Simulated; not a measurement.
**Charge state +2 of Sc_i (4-fold void) in ScF3 (Pm-3m)**

One charge state (+2) of a self-interstitial in ScF3 (Pm-3m), run in a cell of 48 host atoms with 1 Sc put in.

Method: plane-wave PAW DFT, LDA; relaxation and single points of a defect supercell at fixed charge in a uniform background.

### Step 1. The starting structure

The cell holds 49 atoms: 13 Sc and 36 F. Cell: a = 8.884 Å, b = 8.884 Å, c = 11.238 Å, α = 71.6°, β = 71.6°, γ = 66.4°. It derives from ScF3 (space group Pm-3m). Nearest the centre at fractional (0.251, 0.749, 0.375): Sc49 at 0.00 Å, F20 at 1.98 Å, F11 at 1.98 Å, F9 at 1.99 Å, F21 at 1.99 Å, Sc5 at 2.80 Å, Sc3 at 2.81 Å, Sc6 at 2.81 Å. The cell carries charge +2.

Known beforehand: the electronic dielectric constant, 2.28, and the static one, 7.95, computed on the host (DFPT, LDA).

The cell's shortest repeat is 8.9 Å.

The run is spin-polarised, with the moment locked to 1 μB.

### Step 2. Geometry, LDA

The atoms start from small random displacements. Forces are taken at one point at (¼, ¼, ¼). The cell holds 2 electrons fewer than the neutral one, with a uniform background that keeps it neutral on the whole. The electron count is odd, so at least one spin is unpaired; this run locks the moment at 1 μB.

qp2_M1.relax/input.yaml

```yaml
crystal:
  lattice:
    - [-2.80940476, 4.86603183, 6.88161698]
    - [5.61880952, 5.0e-08, 6.88161701]
    - [5.61880952, 9.73206357, -7.0e-08]
  atoms:
    - { symbol: Sc, position: [0.0, 0.0, 0.0] }
    - { symbol: Sc, position: [0.0, 0.33333333, 0.16666667] }
    - { symbol: Sc, position: [0.0, 0.66666667, 0.33333333] }
    - { symbol: Sc, position: [0.5, 0.16666667, 0.08333333] }
    - { symbol: Sc, position: [0.5, 0.5, 0.25] }
    - { symbol: Sc, position: [0.5, 0.83333333, 0.41666667] }
    - { symbol: F, position: [1.75e-06, 0.16666491, 0.08333421] }
    - { symbol: F, position: [1.75e-06, 0.49999825, 0.25000088] }
    - { symbol: F, position: [1.75e-06, 0.83333158, 0.41666754] }
    - { symbol: F, position: [0.50000175, 0.33333158, 0.16666754] }
    - { symbol: F, position: [0.50000175, 0.66666491, 0.33333421] }
    - { symbol: F, position: [0.50000175, 0.99999825, 8.8e-07] }
    - { symbol: F, position: [0.49999825, 1.75e-06, 0.25000088] }
    - { symbol: F, position: [0.49999825, 0.33333509, 0.41666754] }
    - { symbol: F, position: [0.49999825, 0.66666842, 0.08333421] }
    - { symbol: F, position: [0.99999825, 0.16666842, 0.33333421] }
    - { symbol: F, position: [0.99999825, 0.50000175, 8.8e-07] }
    - { symbol: F, position: [0.99999825, 0.83333509, 0.16666754] }
    - { symbol: F, position: [0.25, 0.25, 0.12499825] }
    - { symbol: F, position: [0.25, 0.58333333, 0.29166491] }
    - { symbol: F, position: [0.25, 0.91666667, 0.45833158] }
    - { symbol: F, position: [0.75, 0.08333333, 0.04166491] }
    - { symbol: F, position: [0.75, 0.41666667, 0.20833158] }
    - { symbol: F, position: [0.75, 0.75, 0.37499825] }
    - { symbol: Sc, position: [0.0, 0.0, 0.5] }
    - { symbol: Sc, position: [0.0, 0.33333333, 0.66666667] }
    - { symbol: Sc, position: [0.0, 0.66666667, 0.83333333] }
    - { symbol: Sc, position: [0.5, 0.16666667, 0.58333333] }
    - { symbol: Sc, position: [0.5, 0.5, 0.75] }
    - { symbol: Sc, position: [0.5, 0.83333333, 0.91666667] }
    - { symbol: F, position: [1.75e-06, 0.16666491, 0.58333421] }
    - { symbol: F, position: [1.75e-06, 0.49999825, 0.75000088] }
    - { symbol: F, position: [1.75e-06, 0.83333158, 0.91666754] }
    - { symbol: F, position: [0.50000175, 0.33333158, 0.66666754] }
    - { symbol: F, position: [0.50000175, 0.66666491, 0.83333421] }
    - { symbol: F, position: [0.50000175, 0.99999825, 0.50000088] }
    - { symbol: F, position: [0.49999825, 1.75e-06, 0.75000088] }
    - { symbol: F, position: [0.49999825, 0.33333509, 0.91666754] }
    - { symbol: F, position: [0.49999825, 0.66666842, 0.58333421] }
    - { symbol: F, position: [0.99999825, 0.16666842, 0.83333421] }
    - { symbol: F, position: [0.99999825, 0.50000175, 0.50000088] }
    - { symbol: F, position: [0.99999825, 0.83333509, 0.66666754] }
    - { symbol: F, position: [0.25, 0.25, 0.62499825] }
    - { symbol: F, position: [0.25, 0.58333333, 0.79166491] }
    - { symbol: F, position: [0.25, 0.91666667, 0.95833158] }
    - { symbol: F, position: [0.75, 0.08333333, 0.54166491] }
    - { symbol: F, position: [0.75, 0.41666667, 0.70833158] }
    - { symbol: F, position: [0.75, 0.75, 0.87499825] }
    - { symbol: Sc, position: [0.250965, 0.749035, 0.374517] }
  host:
    repeats: [1, 1, 2]
    atoms:
      - { symbol: Sc, position: [0.0, 0.0, 0.0] }
      - { symbol: Sc, position: [0.0, 0.33333333, 0.33333333] }
      # ... 22 more atoms of the perfect host
total_charge: 2
basis:
  ecutwfc: 420
  xc_grid: 2
hamiltonian:
  xc: lda
kpoints:
  mp_grid: { grid: [1, 1, 1], shift: [0.25, 0.25, 0.25] }
magnetization:
  spin_polarized: true
  initial_magnetization: 1
  spin_locking: { lock_magnetization: hard }
scf:
  occupations: { method: fixed }
  max_iter: 100
output:
  forces: true
  charged_corrections:
    epsilon: 2.28
    static_epsilon: 7.95
    defect_position: [0.250965, 0.749035, 0.374517]
relax:
  f_tol: 0.02
  max_steps: 80
  random_displacement: { seed: 2140 }
checkpoint:
  write: "../qp2_M1.relax.run"
  compress: false
  write_wavefunctions: true
  write_every: 100000
```

Command:

```sh
$ dft run input.yaml --threads 4 --pin off --max-ram 6594MiB --backend cpu --events-out ev --progress --plain --runs-dir out
```

Numbers of over 12 decimals in the logs are rounded to 6 here.

The program printed:

```text
[... repeated set-up lines and file paths are left out, and long positions are rounded to six places ...]
Engine: dft, aarch64-unknown-linux-gnu
Pseudopotentials: kind: paw
Pseudopotential: Sc, paw, valence charge 11, recommended cutoff 420 eV (normal), Sc.paw
Pseudopotential: F, paw, valence charge 7, recommended cutoff 420 eV (normal), F.paw
Functional definition: SPW92
  exchange = slater_x
  correlation = pw_c
Crystal: 49 atoms, lattice volume = 752.610 Å³
Basis set: ecut = 420 eV, 14745 PW (Γ), exchange–correlation on 120×120×160 points (8 copies of the dense FFT grid, shifted against one another)
Bands: 246, of which v1, the nominal top of the filled ones, is band 197 counted from 1 (196 counted from 0)
Symmetry: 1 space group operations
k-points: 1
Non-local potential: Sc, projectors of the file, l = 0: 3, l = 1: 2, l = 2: 3, l = 3: 1
Non-local potential: F, projectors of the file, l = 0: 2, l = 1: 2, l = 2: 1
PAW form: soft (Blöchl's): semilocal exchange-correlation on the pseudo side does not see the compensation charge
PAW frozen core: Sc, regenerated for the run's functional, and the local potential with it (the file was generated under x = pbe(κ = 0.804, μ = 0.219515), c = pbe(β = 0.066725))
PAW frozen core: F, regenerated for the run's functional, and the local potential with it (the file was generated under x = pbe(κ = 0.804, μ = 0.219515), c = pbe(β = 0.066725))
PAW one-centre angular grid: Sc, 590 points (default); XC on 64 Gauss nodes
PAW one-centre angular grid: F, 110 points (default); XC on 64 Gauss nodes
Initial density: superposition of atomic densities (chi_scale 0.1, normalization cell, long waves kept (reshape's long-wave potential 0.67 eV rms))
Starting moments: Σ|m| = 1 μB on 49 of 49 sites
Initial wavefunctions: pseudopotential atomic-orbital guess
Functional: x = slater, c = lda
SCF iter   1: F=—  HF=-55874.612294 eV  |F-HF|=—  |Δ(HF+E_count)|=         —  Δρ=1.08e-1 (↑1.04e-1 ↓1.08e-1)  dr2=7.00e2  dr2_m=3.02e-1  M=1.000 μB ∫|m|=1.082 μB  β_m=0.30  ethr=3.10e-3  ⟨swp⟩=4.0  Hψ=1482  notcnv=0  defer=51
preconditioner: auto → Resta (q_TF=auto, 2.448 Å⁻¹)  ε∞=6.1  [insulator: Δε(μ)=0.065 eV  Ē_g=10.144 eV  n_scr=198 (ndim 8)  ℏωp=23.0 eV  f_vac=0.159  ε∞_Penn≈6.1]
spin=Collinear: Resta preconditioning applied to the charge; magnetization (m = ρ↑ − ρ↓) channel mixes plain (no charge-response kernel on spin).
SCF iter   2: F=—  HF=-55845.071398 eV  |F-HF|=—  |Δ(HF+E_count)|=    2.95e1  Δρ=3.89e-2 (↑3.85e-2 ↓3.89e-2)  dr2=4.92e1  dr2_m=2.20e-1  M=1.000 μB ∫|m|=1.094 μB  β_m=0.28  ethr=3.10e-3  ⟨swp⟩=3.5  Hψ=1169  notcnv=0  defer=88
SCF iter   3: F=—  HF=-55836.573665 eV  |F-HF|=—  |Δ(HF+E_count)|=    8.50e0  Δρ=2.46e-2 (↑2.34e-2 ↓2.46e-2)  dr2=2.49e1  dr2_m=7.91e-2  M=1.000 μB ∫|m|=1.082 μB  β_m=0.64  ethr=3.10e-3  ⟨swp⟩=2.5  Hψ=908  notcnv=0  defer=88
SCF iter   4: F=—  HF=-55829.367997 eV  |F-HF|=—  |Δ(HF+E_count)|=    7.21e0  Δρ=1.15e-2 (↑1.15e-2 ↓7.21e-3)  dr2=2.92e0  dr2_m=1.92e-1  M=1.000 μB ∫|m|=1.065 μB  β_m=0.66  ethr=3.10e-3  ⟨swp⟩=3.0  Hψ=936  notcnv=0  defer=92
SCF iter   5: F=—  HF=-55828.751880 eV  |F-HF|=—  |Δ(HF+E_count)|=   6.16e-1  Δρ=5.26e-3 (↑5.26e-3 ↓4.10e-3)  dr2=8.02e-1  dr2_m=1.93e-2  M=1.000 μB ∫|m|=1.056 μB  β_m=0.79  ethr=7.43e-4  ⟨swp⟩=2.0  Hψ=911  notcnv=0  defer=94
SCF iter   6: F=—  HF=-55828.617867 eV  |F-HF|=—  |Δ(HF+E_count)|=   1.34e-1  Δρ=2.69e-3 (↑2.69e-3 ↓2.60e-3)  dr2=1.71e-1  dr2_m=4.99e-3  M=1.000 μB ∫|m|=1.058 μB  β_m=0.73  ethr=2.04e-4  ⟨swp⟩=2.5  Hψ=792  notcnv=0  defer=94
SCF iter   7: F=—  HF=-55828.608991 eV  |F-HF|=—  |Δ(HF+E_count)|=   8.88e-3  Δρ=1.28e-3 (↑1.27e-3 ↓1.28e-3)  dr2=4.42e-2  dr2_m=2.53e-3  M=1.000 μB ∫|m|=1.056 μB  β_m=0.87  ethr=4.35e-5  ⟨swp⟩=2.5  Hψ=812  notcnv=0  defer=95
SCF iter   8: F=—  HF=-55828.628645 eV  |F-HF|=—  |Δ(HF+E_count)|=   1.97e-2  Δρ=8.54e-4 (↑8.54e-4 ↓8.42e-4)  dr2=1.77e-2  dr2_m=1.03e-4  M=1.000 μB ∫|m|=1.053 μB  β_m=0.76  ethr=1.12e-5  ⟨swp⟩=3.0  Hψ=789  notcnv=0  defer=95
SCF iter   9: F=—  HF=-55828.628506 eV  |F-HF|=—  |Δ(HF+E_count)|=   1.39e-4  Δρ=2.05e-4 (↑2.05e-4 ↓1.53e-4)  dr2=1.97e-3  dr2_m=1.60e-5  M=1.000 μB ∫|m|=1.053 μB  β_m=0.80  ethr=4.50e-6  ⟨swp⟩=2.5  Hψ=799  notcnv=0  defer=95
SCF iter  10: F=—  HF=-55828.630504 eV  |F-HF|=—  |Δ(HF+E_count)|=   2.00e-3  Δρ=7.18e-5 (↑7.18e-5 ↓6.24e-5)  dr2=2.68e-4  dr2_m=2.31e-6  M=1.000 μB ∫|m|=1.052 μB  β_m=0.90  ethr=5.01e-7  ⟨swp⟩=2.0  Hψ=889  notcnv=0  defer=95
SCF iter  11: F=—  HF=-55828.630627 eV  |F-HF|=—  |Δ(HF+E_count)|=   1.23e-4  Δρ=7.13e-5 (↑7.13e-5 ↓6.95e-5)  dr2=1.15e-4  dr2_m=2.19e-7  M=1.000 μB ∫|m|=1.052 μB  β_m=0.78  ethr=6.82e-8  ⟨swp⟩=2.0  Hψ=800  notcnv=0  defer=95
SCF iter  12: F=—  HF=-55828.630612 eV  |F-HF|=—  |Δ(HF+E_count)|=   1.54e-5  Δρ=2.48e-5 (↑2.48e-5 ↓2.36e-5)  dr2=2.15e-5  dr2_m=2.12e-7  M=1.000 μB ∫|m|=1.052 μB  β_m=0.76  ethr=2.94e-8  ⟨swp⟩=2.0  Hψ=786  notcnv=0  defer=95
SCF iter  13: F=-55828.630610 eV  HF=-55828.630610 eV  |F-HF|=5.84e-8  |Δ(HF+E_count)|=   1.56e-6  Δρ=7.65e-6 (↑7.65e-6 ↓7.55e-6)  dr2=3.02e-6  dr2_m=1.58e-8  M=1.000 μB ∫|m|=1.052 μB  ethr=2.54e-9  ⟨swp⟩=4.0  Hψ=1262  notcnv=0
SCF 1 converged in 13 iterations: F = -55828.630610 eV  dr2 = 3.02e-6
  greatest PAW one-centre occupation: 0.998 electrons in one spin orbital (limit 2), on the Sc atom at site 1 (counted from 0), in its partial waves of l = 0
relax step   1: F+E_penalty+E_count = -55828.63060989 eV  Δ(F+E_penalty+E_count) = +0.000e0 eV  max|allowed force component| = 4.999e0 eV/Å  Δτ_max = 0.0000 Å  (13 SCF iters, dr2 threshold 1.00e-5 eV, accepted)
[... the SCF cycles and remarks between the steps are left out from here to the last step ...]
relax step   2: F+E_penalty+E_count = -55830.95554149 eV  Δ(F+E_penalty+E_count) = -2.325e0 eV  max|allowed force component| = 1.950e0 eV/Å  Δτ_max = 0.1439 Å  (7 SCF iters, dr2 threshold 1.00e-4 eV, accepted)
relax step   3: F+E_penalty+E_count = -55831.76198783 eV  Δ(F+E_penalty+E_count) = -8.064e-1 eV  max|allowed force component| = 4.878e-1 eV/Å  Δτ_max = 0.1415 Å  (7 SCF iters, dr2 threshold 1.00e-4 eV, accepted)
relax step   4: F+E_penalty+E_count = -55831.97506877 eV  Δ(F+E_penalty+E_count) = -2.131e-1 eV  max|allowed force component| = 8.546e-1 eV/Å  Δτ_max = 0.1958 Å  (8 SCF iters, dr2 threshold 1.49e-5 eV, accepted)
relax step   5: F+E_penalty+E_count = -55832.26115489 eV  Δ(F+E_penalty+E_count) = -2.861e-1 eV  max|allowed force component| = 9.205e-1 eV/Å  Δτ_max = 0.1950 Å  (9 SCF iters, dr2 threshold 4.57e-5 eV, accepted)
relax step   6: F+E_penalty+E_count = -55832.56717679 eV  Δ(F+E_penalty+E_count) = -3.060e-1 eV  max|allowed force component| = 7.132e-1 eV/Å  Δτ_max = 0.1949 Å  (9 SCF iters, dr2 threshold 1.00e-4 eV, accepted)
relax step   7: F+E_penalty+E_count = -55832.87453085 eV  Δ(F+E_penalty+E_count) = -3.074e-1 eV  max|allowed force component| = 4.843e-1 eV/Å  Δτ_max = 0.1958 Å  (15 SCF iters, dr2 threshold 1.00e-4 eV, accepted)
relax step   8: F+E_penalty+E_count = -55833.14725435 eV  Δ(F+E_penalty+E_count) = -2.727e-1 eV  max|allowed force component| = 2.601e-1 eV/Å  Δτ_max = 0.2000 Å  (13 SCF iters, dr2 threshold 1.00e-4 eV, accepted)
relax step   9: F+E_penalty+E_count = -55833.28916142 eV  Δ(F+E_penalty+E_count) = -1.419e-1 eV  max|allowed force component| = 4.260e-1 eV/Å  Δτ_max = 0.1953 Å  (12 SCF iters, dr2 threshold 1.95e-5 eV, accepted)
relax step  10: F+E_penalty+E_count = -55833.40278211 eV  Δ(F+E_penalty+E_count) = -1.136e-1 eV  max|allowed force component| = 2.297e-1 eV/Å  Δτ_max = 0.2000 Å  (11 SCF iters, dr2 threshold 5.23e-5 eV, accepted)
relax step  11: F+E_penalty+E_count = -55833.43419690 eV  Δ(F+E_penalty+E_count) = -3.141e-2 eV  max|allowed force component| = 3.720e-2 eV/Å  Δτ_max = 0.0944 Å  (11 SCF iters, dr2 threshold 1.53e-5 eV, accepted)
relax step  12: F+E_penalty+E_count = -55833.43604470 eV  Δ(F+E_penalty+E_count) = -1.848e-3 eV  max|allowed force component| = 2.768e-2 eV/Å  Δτ_max = 0.0195 Å  (11 SCF iters, accepted)
relax step  13: F+E_penalty+E_count = -55833.43626255 eV  Δ(F+E_penalty+E_count) = -2.179e-4 eV  max|allowed force component| = 3.638e-2 eV/Å  Δτ_max = 0.0116 Å  (10 SCF iters, accepted)
relax step  14: F+E_penalty+E_count = -55833.43678218 eV  Δ(F+E_penalty+E_count) = -5.196e-4 eV  max|allowed force component| = 1.378e-2 eV/Å  Δτ_max = 0.0090 Å  (8 SCF iters, dr2 threshold 7.33e-7 eV, accepted)
iter 1 solved again at ethr=1.53e-11 eV; its pass at ethr=3.10e-3 eV (dr2=6.02e-8 eV) is discarded
SCF iter   1: F=—  HF=-55833.436782 eV  |F-HF|=—  |Δ(HF+E_count)|=         —  Δρ=1.51e-6 (↑1.51e-6 ↓1.11e-6)  dr2=6.04e-8  dr2_m=1.57e-9  M=1.000 μB ∫|m|=1.056 μB  β_m=0.30  ethr=1.53e-11  ⟨swp⟩=1.0  Hψ=1184  notcnv=0  defer=79
iter 2 did not close the SCF: its close was put off for a magnetic moment that had not settled (scf_convergence_deferred on its scf_iter line)
SCF iter   2: F=-55833.436782 eV  HF=-55833.436782 eV  |F-HF|=5.02e-10  |Δ(HF+E_count)|=  2.91e-11  Δρ=9.73e-7 (↑9.73e-7 ↓7.11e-7)  dr2=3.24e-8  dr2_m=7.46e-10  M=1.000 μB ∫|m|=1.056 μB  β_m=0.43  ethr=1.53e-11  ⟨swp⟩=2.5  Hψ=894  notcnv=0
SCF iter   3: F=—  HF=-55833.436782 eV  |F-HF|=—  |Δ(HF+E_count)|=   6.52e-9  Δρ=2.44e-6 (↑2.44e-6 ↓4.91e-7)  dr2=1.03e-7  dr2_m=9.81e-9  M=1.000 μB ∫|m|=1.056 μB  β_m=0.38  ethr=8.25e-12  ⟨swp⟩=2.0  Hψ=560  notcnv=0  defer=79  recentre
iter 4 did not close the SCF: its close was put off for a magnetic moment that had not settled (scf_convergence_deferred on its scf_iter line)
SCF iter   4: F=-55833.436782 eV  HF=-55833.436782 eV  |F-HF|=1.58e-8  |Δ(HF+E_count)|=  5.46e-10  Δρ=1.17e-6 (↑1.17e-6 ↓3.18e-7)  dr2=2.79e-8  dr2_m=2.14e-9  M=1.000 μB ∫|m|=1.056 μB  β_m=0.37  ethr=8.25e-12  ⟨swp⟩=1.0  Hψ=1060  notcnv=0
SCF iter   5: F=-55833.436782 eV  HF=-55833.436782 eV  |F-HF|=1.46e-10  |Δ(HF+E_count)|=   2.15e-9  Δρ=1.94e-7 (↑1.94e-7 ↓1.26e-7)  dr2=8.75e-10  dr2_m=3.61e-11  M=1.000 μB ∫|m|=1.056 μB  ethr=7.11e-12  ⟨swp⟩=1.0  Hψ=914  notcnv=0
SCF 15 converged in 5 iterations: F = -55833.436782 eV  dr2 = 8.75e-10
relax step  15: F+E_penalty+E_count = -55833.43678220 eV  Δ(F+E_penalty+E_count) = -2.324e-8 eV  max|allowed force component| = 1.378e-2 eV/Å  Δτ_max = 0.0000 Å  (5 SCF iters, accepted)
NSCF: frozen V_eff on 1 k-points
the band table was solved once a step of the walk had ended and its energy, with any forces and stress, was formed, with the checks that follow a solve (2007 applications of the Hamiltonian). They found nothing against the state; [...]
SCF converged after 5 iterations
Magnetization: 1.0000 μB (197.0000 up, 196.0000 down)
Absolute magnetization: 1.0540 μB (∫|ρ↑−ρ↓|, with the PAW one-centre terms)
Spin contamination: 0.0005 ħ² per cell (⟨S²⟩ above its minimum at these occupations)
Per-site moments (μB) at R_I (Å): [(0.00206642, 0.818797), (0.00767998, 0.811112), (0.048570, 0.799680), [... 46 left out ...]
Free energy (F): -55833.436782 eV
Harris-Foulkes:  -55833.436782 eV  (|F-HF|=1.46e-10)
Internal energy: -55833.436782 eV  (E = F + TS)
E sigma→0 (E₀):  -55833.436782 eV
Fermi energy:    6.483103 (↑ 6.483103, ↓ 0.162585) eV
--- Per-component energies (eV) ---
  E_band       = -4750.337136
  E_kinetic    = 10777.583610
  E_local      = -41288.222084  (includes V_loc(G=0)·N_el)
  E_nonlocal   = 3774.757006
  E_hartree    = 15591.655505
  E_xc         = -4144.373580
  E_vxc        = -5300.871769  (∫ρ·V_xc dr)
  E_paw        = -18556.997622  (= ΣΔE_a)
  E_vpaw       = -3896.968133  (= ΣTr[D̂ρ^β])
  E_aug_tail   = 0.073166  (compensation charges beyond the density's cutoff)
  E_ewald      = -21995.953839
  E_core_change = 8.041058  (= ΣΔE_core)
  E_smearing   = -0.000000  (= −TS)
  E_closure    = 0.000000  (closes the sum)
  E_deformation_potential = 22.966444  (in the stress; not in F)
  Σ components = -55833.436782   (vs F -55833.436782, Δ=0.00e0)
--- Forces (eV/Å), atoms counted from 1 ---
  atom   1  Sc     0.00308481    -0.00099495     0.00913570
  atom   2  Sc     0.00870805    -0.00028102     0.00427684
  atom   3  Sc    -0.00431619    -0.00413288     0.00156828
  [... 1 atom left out ...]
  atom   5  Sc     0.00091243     0.00362542    -0.00675212
  atom   6  Sc    -0.00176469     0.00467590    -0.00203599
  [... 2 atoms left out ...]
  atom   9  F     -0.00172144    -0.00367561     0.00137818
  [... 1 atom left out ...]
  atom  11  F      0.00027519     0.00242261    -0.00245784
  [... 3 atoms left out ...]
  atom  15  F      0.00080663     0.00198355     0.00004890
  [... 4 atoms left out ...]
  atom  20  F      0.00337152     0.00134524    -0.00239638
  atom  21  F      0.01065242    -0.00127786    -0.00144666
  [... 3 atoms left out ...]
  atom  25  Sc     0.01377724    -0.00213029     0.00091397
  [... 23 atoms left out ...]
  atom  49  Sc    -0.01372539    -0.00324074     0.00241221
  max |Σ_I F_I| component: 8.82e-6 eV/Å
--- Charged-cell corrections in eV (Makov–Payne, q = +2.000 e, ε = 7.950) ---
  F (periodic)     = -55833.436782  (uncorrected; the corrections below are reported, never added to it)
  E_corr1          = +1.123539  (monopole, q²α_M/2εL)
  F Makov-Payne    = -55832.313243  (F + E_corr1; no measured alignment; for a localised charge, not one spread in a band: unchecked)
  no potential alignment in this run, which stands beside a crystal: run the host's input off dft write-host-input, and read the two finished runs by dft place-levels (neither reads a slab, a wire or a sheet, whose cell leaves a vacuum)
--- Band table (eV) ---
  k-point 0 ↑: bands = ["-45.4272", "-45.3945", "-45.3045", "-45.2841", [... 238 left out ...] "8.6406", "8.7106", "8.7456", "8.7983"]
  k-point 0 ↓: bands = ["-45.3997", "-45.3754", "-45.2344", "-45.2184", [... 238 left out ...] "8.6703", "8.7437", "8.7857", "8.8247"]
--- Relaxed structure (15 steps of the walk, 15 accepted, 0 SCFs on fresh bases) ---
  F+E_penalty+E_count = -55833.43678220 eV   max|allowed force component| = 1.378e-2 eV/Å
  atoms:
    - { symbol: Sc, position: [0.002496, 0.002910, -0.007961] }
    - { symbol: Sc, position: [0.007183, 0.330607, 0.160230] }
    - { symbol: Sc, position: [-0.004349, 0.667230, 0.324151] }
    [... 1 atom left out ...]
    - { symbol: Sc, position: [0.510981, 0.498672, 0.236800] }
    - { symbol: Sc, position: [0.504364, 0.843752, 0.412170] }
    [... 2 atoms left out ...]
    - { symbol: F, position: [0.025132, 0.825486, 0.409470] }
    [... 1 atom left out ...]
    - { symbol: F, position: [0.474348, 0.677863, 0.334212] }
    [... 3 atoms left out ...]
    - { symbol: F, position: [0.514180, 0.658853, 0.072731] }
    [... 4 atoms left out ...]
    - { symbol: F, position: [0.251955, 0.607006, 0.294776] }
    - { symbol: F, position: [0.247985, 0.901213, 0.446683] }
    [... 3 atoms left out ...]
    - { symbol: Sc, position: [-0.011674, 0.014788, 0.496603] }
    [... 23 atoms left out ...]
    - { symbol: Sc, position: [0.250227, 0.644049, 0.480274] }
```

Wall time 5 min (4 threads of Arm Neoverse V2, shared host); peak memory 2.1 GiB.

Relaxation path:

```tsv
step	energy less that of the first step (eV)	largest force component (eV/Å)
1	0.0000	4.9988
2	-2.3249	1.9505
3	-3.1314	0.4878
4	-3.3445	0.8546
5	-3.6305	0.9205
6	-3.9366	0.7131
7	-4.2439	0.4843
8	-4.5166	0.2601
9	-4.6586	0.4260
10	-4.7722	0.2297
11	-4.8036	0.0372
12	-4.8054	0.0277
13	-4.8057	0.0364
14	-4.8062	0.0138
15	-4.8062	0.0138
```

The atoms that moved most (Å, from the sites as typed, ahead of the random displacement, the mean shift of all atoms taken out):

```tsv
atom	dx	dy	dz	length
Sc49	0.017	1.041	-0.734	1.274
F41	-0.021	0.331	0.548	0.640
F14	0.637	-0.053	0.034	0.640
F39	0.031	-0.398	-0.484	0.627
F42	-0.597	-0.045	0.032	0.599
F47	0.010	-0.352	0.237	0.425
F24	0.024	0.210	-0.127	0.247
F20	0.155	0.055	0.170	0.237
```

The largest force component ends at 0.0138 eV/Å, within the tolerance of 0.02 eV/Å. The energy fell by 4.81 eV, counted from the randomly displaced start.

Neighbours of Sc49 at the end:

```tsv
atom	distance (Å)
F21	2.188
F9	2.202
F11	2.202
F20	2.205
F41	2.273
F14	2.273
F39	2.283
F42	2.303
```

(Part 1 of 2 ends here.)

[Logs are printed without paths, hosts, clocks, repeated set-up lines and the standing remarks that a program may print on its own settings, such as how far it seeks lower states.]

[Hosts, paths, dates, database ids (printed as entryN), source tags and the programs' standing remarks are cut or masked in the printed files.]

[A defect's name tells the site on which it was built; relaxed atoms can leave that site.]

[For some hosts the program warned that the k-mesh of the response run may be too coarse for force constants and the static dielectric constant; such warnings are not shown here.]
